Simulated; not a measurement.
**Cost against accuracy in the optics of MnF2 (model structure)**

How far do the settings move the optical read-outs of MnF2 (model structure)? The cell was made here by substitution or stacking, whether or not such a phase is known.

Method: DFT, PBE, plane-wave PAW, default files, scalar-relativistic, independent-particle optical response without local fields.

This is a report of a sequence of runs, with most program output left out.

### Step 1. The starting structure

The cell holds 3 atoms: 1 Mn and 2 F. Cell: a = 2.816 Å, b = 2.816 Å, c = 28.248 Å, α = 90.0°, β = 90.0°, γ = 60.0°. All Cl replaced by F in a single layer of MnCl2. Vacuum lies along c. The height across the vacuum is the one that the program set for its solve, not the one typed.

### Step 2. Relaxation

Spectra hang on bond lengths, so the cell is first brought to its minimum.

This step: DFT, PBE, plane-wave PAW, default files, scalar-relativistic, relaxation.

File input.yaml:

```yaml
crystal:
  lattice:
    - [2.81554519, 0.0, 0.0]
    - [1.40777259, 2.43833366, 0.0]
    - [0.0, 0.0, 18.91166667]
  atoms:
    - { symbol: Mn, position: [0.66666667, 0.66666667, 0.5], spin: 4.0 }
    - { symbol: F, position: [0.0, 0.0, 0.55880158] }
    - { symbol: F, position: [0.33333333, 0.33333333, 0.44119842] }
  periodic: [true, true, false]
magnetization:
  spin_polarized: true
kpoints:
  mp_grid: { grid: [11, 11, 1] }
scf:
  occupations: { method: fermi_dirac, width: 0.05 }
hamiltonian:
  xc: pbe
  pseudopotentials: { kind: paw }
output:
  forces: true
  stress: true
relax:
  f_tol: 0.02
  max_steps: 50
  cell: {}
```

On the command line:

```console
$ dft run input.yaml --threads 4 --pin off --max-ram 8192MiB --backend cpu --events-out ev --progress --plain --runs-dir out
```

It took 14 s on 4 threads of AMD EPYC 9R45, shared host; peak memory 0.73 GiB.

With the open boundary the program solves in a cell lengthened to 28.2 Å along the normal; volumes below are of that cell.

Relaxation path:

| step | energy less that of the first step (eV) | largest force component (eV/Å) | volume (Å³) |
| --- | --- | --- | --- |
| 1 | 0.0000 | 2.2878 | 193.93 |
| 2 | -0.7919 | 0.9153 | 213.36 |
| 3 | -1.1208 | 0.2066 | 233.65 |
| 4 | -1.1531 | 0.0406 | 245.15 |
| 5 | -1.1547 | 0.0127 | 243.82 |
| 6 | -1.1547 | 0.0002 | 243.85 |
| 7* | -1.3585 | 0.0062 | 243.85 |
| 8 | -1.4389 | 0.0047 | 257.50 |
| 9 | -1.4496 | 0.0133 | 270.82 |
| 10* | -1.4866 | 0.0134 | 270.82 |
| 11 | -1.4862 | 0.0036 | 272.90 |
| 12 | -1.4860 | 0.0035 | 273.23 |
| 13* | -1.4876 | 0.0034 | 273.23 |

Relaxation steps marked * repeat the geometry before them on a plane-wave basis chosen anew for their cell, so energy and pressure can jump there.

Forces are held to the 12 operations that the run works with; a distortion that breaks them can't arise in this run.

| cell as run | before | after | change |
| --- | --- | --- | --- |
| a (Å) | 2.816 | 3.342 | +18.7 % |
| b (Å) | 2.816 | 3.342 | +18.7 % |

The atoms that moved most (Å, along periodic axes as changes of fractional coordinates times the final cell, across vacuum about the mean position):

| atom | dx | dy | dz | length |
| --- | --- | --- | --- | --- |
| F3 | 0.000 | 0.000 | 0.151 | 0.151 |
| F2 | 0.000 | 0.000 | -0.151 | 0.151 |

Final coordinates:

```xyz
3
Lattice="3.3420 0.0000 0.0000 1.6710 2.8942 0.0000 0.0000 0.0000 28.2481" Properties=species:S:1:pos:R:3
Mn    3.3420    1.9295    9.4558
F     0.0000    0.0000   10.4172
F     1.6710    0.9647    8.4945
```

The relaxation ends with a largest force component of 0.0034 eV/Å.

### Step 3. Spectrum

The spectrum is a sum over vertical transitions between filled and empty bands at the fixed density, so many empty bands are needed.

This step: DFT, PBE, plane-wave PAW, default files, scalar-relativistic, independent-particle optical response without local fields.

File input.yaml:

```yaml
crystal:
  lattice:
    - [3.3419570908, 3.4e-09, 0.0]
    - [1.6709785424, 2.8942197407, 0.0]
    - [0.0, 0.0, 16.92]
  atoms:
    - { symbol: Mn, position: [0.6666666667, 0.6666666667, 0.5], spin: 4.0 }
    - { symbol: F, position: [0.0, 0.0, 0.5568165905] }
    - { symbol: F, position: [0.3333333333, 0.3333333333, 0.4431834095] }
magnetization:
  spin_polarized: true
kpoints:
  mp_grid: { grid: [9, 9, 1] }
scf:
  occupations: { method: gaussian, width: 0.02 }
hamiltonian:
  xc: pbe
  pseudopotentials: { kind: paw }
output:
  optics:
    e_range: [0, 12]
    de: 0.05
    sigma: 0.15
    nscf_kmesh: { grid: [18, 18, 1] }
    bands: { spectra_wanted_up_to: 12 }
```

It took 11 s on 4 threads; peak memory 1.1 GiB.

Read-outs, printed or worked out from the files:

| Property | Result |
| --- | --- |
| magnetization | 5.000 μB |
| absolute magnetization | 5.001 μB |
| site moments | 4.226, 0.1029, 0.1029 μB |
| static polarisability along x | 0.5855 Å |
| onset (0.5 % absorbance, or the direct gap if higher) | 4.681 eV |
| strongest absorbance peak | 8.272 eV |
| peak absorbance | 7.964 % |
| least direct gap on the mesh | 2.322 eV |
| bands summed | 39 |
| spectra valid up to | 16.59 eV |
| program's estimate of the k-sum error in Im epsilon | 0.7 % |
| electrons in the f-sum | 7.876 |

The absorbance of the free sheet, E ∥ x or y has structure finer than the step of the table below, so its rows give means over 0.5 eV, whole bins alone (the curve runs from 0 to 12 eV). Peaks (eV: height): 8.25: 7.93, 9.05: 6.80.

The absorbance of the free sheet, E ∥ x or y by photon energy; means over each step:

| photon energy (eV) | absorbance of the free sheet, E ∥ x or y (%) |
| --- | --- |
| 2.0 | 2.5e-4 |
| 2.5 | 0.0228 |
| 3.0 | 0.0645 |
| 3.5 | 0.0949 |
| 4.0 | 0.137 |
| 4.5 | 0.315 |
| 5.0 | 0.502 |
| 5.5 | 0.418 |
| 6.0 | 0.373 |
| 6.5 | 1.26 |
| 7.0 | 4.05 |
| 7.5 | 4.80 |
| 8.0 | 5.98 |
| 8.5 | 5.72 |
| 9.0 | 5.20 |
| 9.5 | 2.33 |
| 10.0 | 2.24 |
| 10.5 | 2.44 |
| 11.0 | 2.68 |
| 11.5 | 2.82 |

### Step 4. Sum at the mesh points, 16×16×1

How good is the plain sum over mesh points?

Changes to input.yaml since step 3:

```diff
@@ -23,3 +23,4 @@
     sigma: 0.15
-    nscf_kmesh: { grid: [18, 18, 1] }
+    nscf_kmesh: { grid: [16, 16, 1] }
+    kdotp_interpolation: "off"
     bands: { spectra_wanted_up_to: 12 }
```

It took 6.8 s on 4 threads; peak memory 0.78 GiB; 25 s of CPU time.

This step gave:

* static polarisability along x: 0.5854 Å
* spectra valid up to: 16.82 eV
* electrons in the f-sum: 7.869

The sum runs over mesh points 0.14 Å⁻¹ apart with no interpolation, so peaks are partly noise of the mesh and static values carry its error.

The absorbance of the free sheet has structure finer than the step of the table below, so its rows give means over 0.5 eV, whole bins alone (the curve runs from 0 to 12 eV). Peaks (eV: height): base run 8.25: 7.93, 9.05: 6.80; sum at the mesh points, 16×16×1 6.95: 4.72, 7.40: 5.31, 8.30: 7.65, 9.05: 6.63, 11.50: 3.12.

The runs together. The absorbance of the free sheet by photon energy; means over each step:

| photon energy (eV) | base run (%) | sum at the mesh points, 16×16×1 (%) |
| --- | --- | --- |
| 2.0 | 2.5e-4 | 1.8e-4 |
| 2.5 | 0.0228 | 0.0216 |
| 3.0 | 0.0645 | 0.0606 |
| 3.5 | 0.0949 | 0.0902 |
| 4.0 | 0.137 | 0.158 |
| 4.5 | 0.315 | 0.309 |
| 5.0 | 0.502 | 0.480 |
| 5.5 | 0.418 | 0.450 |
| 6.0 | 0.373 | 0.369 |
| 6.5 | 1.26 | 1.21 |
| 7.0 | 4.05 | 4.05 |
| 7.5 | 4.80 | 4.78 |
| 8.0 | 5.98 | 6.02 |
| 8.5 | 5.72 | 5.81 |
| 9.0 | 5.20 | 5.13 |
| 9.5 | 2.33 | 2.26 |
| 10.0 | 2.24 | 2.34 |
| 10.5 | 2.44 | 2.43 |
| 11.0 | 2.68 | 2.64 |
| 11.5 | 2.82 | 2.86 |

The static polarisability stays at 0.585 Å and the least direct gap stays at 2.32 eV, in 61 % of the base run's time.

### Step 5. What came out

```
static polarisability along x                         : 0.585 Å
onset (0.5 % absorbance, or the direct gap if higher) : 4.68 eV
strongest absorbance peak                             : 8.27 eV
peak absorbance                                       : 7.96 %
```

In words: The static polarisability changes by under 1 % in “sum at the mesh points, 16×16×1”. The absorbance passes 0.5 % only at 4.68 eV, 2.36 eV above the least direct gap: the lowest transitions are weak or forbidden for this polarisation, or few states take part. Excitons and phonon-assisted transitions are missing, and so are local fields; PBE gaps are as a rule too small, which pulls the onset down and the polarisability up. In the base run ε includes the program's bounded estimate of what the bands above those summed add. The magnetic state comes from one start and need not be the lowest. In the base run the cell is 16.9 Å high, and the in-plane polarisability is (ε − 1) times that height over 4π; a run in another cell uses its own height.

[Logs are printed without paths, hosts, clocks, repeated set-up lines and the standing remarks that a program may print on its own settings, such as how far it seeks lower states.]

[Hosts, paths, dates, database ids (printed as entryN), source tags and the programs' standing remarks are cut or masked in the printed files.]
